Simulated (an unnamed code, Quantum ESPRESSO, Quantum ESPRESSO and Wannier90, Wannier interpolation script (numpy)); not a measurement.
**Berry curvature and Hall response of Co**

How large a transverse current does the Berry curvature of Co drive, and how does it follow the filling?

Main program and level: Quantum ESPRESSO and Wannier90; PBE, plane waves, spinors with spin–orbit coupling; Wannier interpolation.

**What experiment says.** Anomalous Hall conductivity: 480 S/cm (counted along the magnetisation); hexagonal cobalt, as quoted in X. Wang, D. Vanderbilt, J. R. Yates and I. Souza, arXiv:0708.0858 (2007), Table II.

### Step 1. Starting point

Symmetry: P6_3/mmc, No. 194, hexagonal system. The conventional cell has a = 2.507 Å, b = 2.507 Å, c = 4.070 Å, α = 90.00°, β = 90.00°, γ = 120.00°. Nearest to Co lie 12 Co at 2.50 to 2.51 Å.

The cell is taken from the Crystallography Open Database. 

### Step 2. SCF on spinors

Anomalous and spin Hall currents need spin–orbit coupling here, so the states are spinors from the start. The run fixes the density and the energy scale for the windows of the Wannier step. With the coupling on, the direction of the moments lowers the symmetry and decides which components may be finite.

Starting order: parallel moments, majority spin along (0.00, 0.00, 1.00).

scf.in

```
&control
  calculation = 'scf', prefix = 'w', outdir = './tmp', pseudo_dir = './pseudo'
/
&system
  ibrav = 0, nat = 2, ntyp = 1
  ecutwfc = 82
  occupations = 'smearing', smearing = 'fd', degauss = 0.003675
  nbnd = 55
  noncolin = .true., lspinorb = .true.
  starting_magnetization(1) = 0.176, angle1(1) = 0.0000, angle2(1) = 0.0000
/
&electrons
  conv_thr = 1e-09, mixing_beta = 0.4, mixing_mode = 'plain', electron_maxstep = 100
/
CELL_PARAMETERS angstrom
 2.50740000 0.00000000 0.00000000
 -1.25370000 2.17147210 0.00000000
 0.00000000 0.00000000 4.06990000
ATOMIC_SPECIES
 Co 1.0 Co.upf
ATOMIC_POSITIONS crystal
 Co 0.33333333 0.66666667 0.25000000
 Co 0.66666667 0.33333333 0.75000000
K_POINTS automatic
 10 10 5 0 0 0
```

Run with:

```console
$ OMP_NUM_THREADS=1 mpirun -n 2 pw.x -nk 2 -in scf.in > scf.out
```

Log:

```text
[excerpt: banner, timings and solver notes left out]
Program PWSCF v.7.5 starts
     bravais-lattice index     =            0
     lattice parameter (alat)  =       4.7383  a.u.
     unit-cell volume          =     149.5403 (a.u.)^3
     number of atoms/cell      =            2
     number of atomic types    =            1
     number of electrons       =        34.00
     number of Kohn-Sham states=           55
     kinetic-energy cutoff     =      82.0000  Ry
     charge density cutoff     =     328.0000  Ry
     scf convergence threshold =      1.0E-09
     mixing beta               =       0.4000
     number of iterations used =            8  plain     mixing
     Exchange-correlation= PBE
                           (   1   4   3   4   0   0   0)
     Noncollinear calculation with spin-orbit
     celldm(1)=   4.738299  celldm(2)=   0.000000  celldm(3)=   0.000000
     celldm(4)=   0.000000  celldm(5)=   0.000000  celldm(6)=   0.000000
     crystal axes: (cart. coord. in units of alat)
               a(1) = (   1.000000   0.000000   0.000000 )
               a(2) = (  -0.500000   0.866025   0.000000 )
               a(3) = (   0.000000   0.000000   1.623155 )
     reciprocal axes: (cart. coord. in units 2 pi/alat)
               b(1) = (  1.000000  0.577350 -0.000000 )
               b(2) = (  0.000000  1.154701  0.000000 )
               b(3) = (  0.000000 -0.000000  0.616084 )
     PseudoPot. # 1 for Co read from file:
     ./pseudo/Co.upf
     Pseudo is Norm-conserving + core correction, Zval = 17.0
     Generated using ONCVPSP code by D. R. Hamann
     atomic species   valence    mass     pseudopotential
     Co               17.00     1.00000     Co( 1.00)
     24 Sym. Ops., with inversion, found (12 have fractional translation)
   Cartesian axes
     site n.     atom                  positions (alat units)
         1        Co     tau(   1) = (  -0.0000000   0.5773503   0.4057889  )
         2        Co     tau(   2) = (   0.5000000   0.2886751   1.2173666  )
     number of k points=    42  Fermi-Dirac smearing, width (Ry)=  0.0037
                       cart. coord. in units 2pi/alat
        k(    1) = (   0.0000000   0.0000000   0.0000000), wk =   0.0020000
        k(    2) = (   0.0000000   0.0000000   0.1232168), wk =   0.0040000
        k(    3) = (   0.0000000   0.0000000   0.2464336), wk =   0.0040000
        k(    4) = (   0.0000000   0.1154701   0.0000000), wk =   0.0120000
        k(    5) = (   0.0000000   0.1154701   0.1232168), wk =   0.0240000
        k(    6) = (   0.0000000   0.1154701   0.2464336), wk =   0.0240000
        k(    7) = (   0.0000000   0.2309401   0.0000000), wk =   0.0120000
[... cut ...]
    16.0448  16.0883  16.6445  17.3541  17.4987  17.5758  17.7617  17.8322
    18.4004  19.4859  19.8334  19.8404  21.7086  22.7647  24.6447  24.6831
    25.3014  25.3519  29.9787  30.2021  30.4603  30.5629  32.7735  33.1686
    33.8105  34.0963  34.2722  34.6307  35.1247  35.4305  50.7846
          k = 0.3000 0.5196 0.1232 (  1873 PWs)   bands (ev):
   -77.2302 -77.2250 -75.3886 -75.3830 -41.5026 -41.4969 -41.0246 -41.0001
   -40.0105 -40.0057 -38.8606 -38.8517 -38.3837 -38.3509 -38.0622 -38.0537
    14.4536  14.6899  14.9328  14.9922  15.7713  15.7897  15.8158  15.8385
    16.1406  16.2524  16.6217  17.3223  17.3665  17.4518  17.5962  17.8820
    18.3868  19.4580  19.5747  19.9047  22.0026  23.0247  24.5835  25.0316
    25.1818  25.7265  27.9385  28.5195  30.1426  30.5719  30.8706  31.3330
    34.6206  34.8977  37.1491  37.3789  37.6433  37.9002  48.3932
          k = 0.3000 0.5196 0.2464 (  1878 PWs)   bands (ev):
   -77.2286 -77.2266 -75.3869 -75.3848 -41.5061 -41.4980 -41.0191 -41.0055
   -40.0090 -40.0055 -38.8618 -38.8528 -38.3879 -38.3547 -38.0626 -38.0411
    14.5720  14.6632  15.0795  15.1669  15.6476  15.8258  15.8793  15.8860
    16.3840  16.5959  16.6456  16.9221  16.9954  17.1860  17.7624  17.9021
    18.4527  18.8419  19.7629  19.9270  22.7533  23.6135  23.8370  24.4876
    26.0555  26.7341  27.0512  27.7178  28.4985  28.9359  29.0647  29.5006
    38.2968  38.4649  40.7451  40.9141  41.0361  41.1868  44.0857
     the Fermi energy is    18.7296 ev
!    total energy              =    -612.06221400 Ry
     estimated scf accuracy    <          1.7E-10 Ry
     smearing contrib. (-TS)   =      -0.00109533 Ry
     internal energy E=F+TS    =    -612.06111867 Ry
     The total energy is F=E-TS. E is the sum of the following terms:
     one-electron contribution =    -255.60648134 Ry
     hartree contribution      =     151.89874755 Ry
     xc contribution           =    -112.10202498 Ry
     ewald contribution        =    -396.25135990 Ry
     total magnetization       =    -0.00    -0.00     3.38 Bohr mag/cell
     absolute magnetization    =     3.73 Bohr mag/cell
     convergence has been achieved in  10 iterations
     XML data file, charge density, pseudopotentials, collected wavefunctions
     Called by init_run:
     Called by electrons:
     Called by c_bands:
     Called by *egterg:
     Called by h_psi:
                                        0.00s GPU  (     836 calls)
     General routines
     Parallel routines
=------------------------------------------------------------------------------=
   JOB DONE.
=------------------------------------------------------------------------------=
=------------------------------------------------------------------------------=
   JOB DONE.
=------------------------------------------------------------------------------=
```

It took 65 s on 2 MPI ranks of Arm Neoverse V2, shared host; 2.2 min of CPU time.

This step gave:

```
Fermi energy           : 18.73 eV
magnetization          : 0, 0, 3.38 μB
absolute magnetization : 3.73 μB
```

Spin moment in the sphere by atom:

| atom | x (μB) | y (μB) | z (μB) | size |
| --- | --- | --- | --- | --- |
| Co1 | 0.00 | 0.00 | 1.77 | 1.77 |
| Co2 | 0.00 | 0.00 | 1.77 | 1.77 |

The run ends ferromagnetic, in the typed pattern.

### Step 3. Reference path

A path that lies mostly off the mesh serves as the test of the interpolation.

bands.in

```
&control
  calculation = 'bands', prefix = 'w', outdir = './tmp', pseudo_dir = './pseudo', verbosity = 'low'
/
&system
  ibrav = 0, nat = 2, ntyp = 1
  ecutwfc = 82
  occupations = 'smearing', smearing = 'fd', degauss = 0.003675
  nbnd = 55
  noncolin = .true., lspinorb = .true.
  starting_magnetization(1) = 0.176, angle1(1) = 0.0000, angle2(1) = 0.0000
/
&electrons
  conv_thr = 1e-09, mixing_beta = 0.4, mixing_mode = 'plain', electron_maxstep = 100, diago_full_acc = .true.
/
CELL_PARAMETERS angstrom
 2.50740000 0.00000000 0.00000000
 -1.25370000 2.17147210 0.00000000
 0.00000000 0.00000000 4.06990000
ATOMIC_SPECIES
 Co 1.0 Co.upf
ATOMIC_POSITIONS crystal
 Co 0.33333333 0.66666667 0.25000000
 Co 0.66666667 0.33333333 0.75000000
K_POINTS crystal_b
6
 0.00000000 0.00000000 0.00000000 10
 0.50000000 -0.00000000 0.00000000 10
 0.33333333 0.33333333 0.00000000 10
 0.00000000 0.00000000 0.00000000 10
 0.00000000 0.00000000 0.50000000 10
 0.50000000 -0.00000000 0.50000000 10
```

Run with:

```console
$ OMP_NUM_THREADS=1 mpirun -n 2 pw.x -nk 2 -in bands.in > bands.out
```

Log:

```text
[excerpt: banner, timings and solver notes left out]
[banner, memory and clock lines left out]
     bravais-lattice index     =            0
     lattice parameter (alat)  =       4.7383  a.u.
     unit-cell volume          =     149.5403 (a.u.)^3
     number of atoms/cell      =            2
     number of atomic types    =            1
     number of electrons       =        34.00
     number of Kohn-Sham states=           55
     kinetic-energy cutoff     =      82.0000  Ry
     charge density cutoff     =     328.0000  Ry
     Exchange-correlation= PBE
[...]
Starting wfcs are   40 randomized atomic wfcs +   15 random wfcs
     Band Structure Calculation
     c_bands:  1 eigenvalues not converged
     c_bands:  1 eigenvalues not converged
MPI_ABORT was invoked on rank 1 in communicator MPI_COMM_WORLD
  Errorcode: 197
NOTE: invoking MPI_ABORT causes Open MPI to kill all MPI processes.
You may or may not see output from other processes, depending on
exactly when Open MPI kills them.
"abort". This may have caused other processes in the application to be
terminated by signals sent by prterun (as reported here).
"abort". This may have caused other processes in the application to be
terminated by signals sent by prterun (as reported here).
```

Run time: 19 s. Hardware: 2 MPI ranks.

The run ended with an error.

### Step 4. Non-self-consistent run

This interface needs every point of a uniform mesh, without symmetry, and many empty states for the outer window.

nscf.in

```
&control
  calculation = 'nscf', prefix = 'w', outdir = './tmp', pseudo_dir = './pseudo', verbosity = 'low'
/
&system
  ibrav = 0, nat = 2, ntyp = 1
  ecutwfc = 82
  occupations = 'smearing', smearing = 'fd', degauss = 0.003675
  nbnd = 90
  noncolin = .true., lspinorb = .true.
  starting_magnetization(1) = 0.176, angle1(1) = 0.0000, angle2(1) = 0.0000
  nosym = .true., noinv = .true.
/
&electrons
  conv_thr = 1e-09, mixing_beta = 0.4, mixing_mode = 'plain', electron_maxstep = 100, diago_full_acc = .true.
/
CELL_PARAMETERS angstrom
 2.50740000 0.00000000 0.00000000
 -1.25370000 2.17147210 0.00000000
 0.00000000 0.00000000 4.06990000
ATOMIC_SPECIES
 Co 1.0 Co.upf
ATOMIC_POSITIONS crystal
 Co 0.33333333 0.66666667 0.25000000
 Co 0.66666667 0.33333333 0.75000000
K_POINTS crystal
144
 0.0000000000 0.0000000000 0.0000000000 0.00694444
 0.0000000000 0.0000000000 0.2500000000 0.00694444
 0.0000000000 0.0000000000 0.5000000000 0.00694444
 ... (the rest of the uniform mesh)
```

Run with:

```console
$ OMP_NUM_THREADS=1 mpirun -n 2 pw.x -nk 2 -in nscf.in > nscf.out
```

Log:

```text
[excerpt: banner, timings and solver notes left out]
[banner, memory and clock lines left out]
     bravais-lattice index     =            0
     lattice parameter (alat)  =       4.7383  a.u.
     unit-cell volume          =     149.5403 (a.u.)^3
     number of atoms/cell      =            2
     number of atomic types    =            1
     number of electrons       =        34.00
     number of Kohn-Sham states=           90
     kinetic-energy cutoff     =      82.0000  Ry
     charge density cutoff     =     328.0000  Ry
     Exchange-correlation= PBE
[...]
Error in routine cdiaghg (289):
     S matrix not positive definite
 %%%%%%%%%%%%%%%%%%%%%%%%%%%%%%%%%%%%%%%%%%%%%%%%%%%%%%%%%%%%%%%%%%%%%%%%%%%%%%
     stopping ...
MPI_ABORT was invoked on rank 0 in communicator MPI_COMM_WORLD
  Errorcode: 289
NOTE: invoking MPI_ABORT causes Open MPI to kill all MPI processes.
You may or may not see output from other processes, depending on
exactly when Open MPI kills them.
"abort". This may have caused other processes in the application to be
terminated by signals sent by prterun (as reported here).
"abort". This may have caused other processes in the application to be
terminated by signals sent by prterun (as reported here).
```

Elapsed: 12 s, on 2 MPI ranks.

The run ended with an error.

The Davidson solver's overlap matrix lost its positive definiteness, a known stop of this solver when many empty states are asked for; the log doesn't name the cause.

### Step 5. What came out

```yaml
hall_conductivities: none obtained
```

In words: No Hall value is taken from this chain: it ended before the sums over the zone.

[Logs and program files are shortened in this print: banners, set-up blocks, solver, clock and traceback lines can be left out without a mark of their own.]

[Logs are printed without paths, hosts, clocks, repeated set-up lines and the standing remarks that a program may print on its own settings, such as how far it seeks lower states.]

[Hosts, paths, dates, database ids (printed as entryN), source tags and the programs' standing remarks are cut or masked in the printed files.]

[Where a cell is said to come from a database of computed structures, the database is the Materials Project.]

[Lattice constants of own cells that a recipe calls measured were typed without a cited source.]
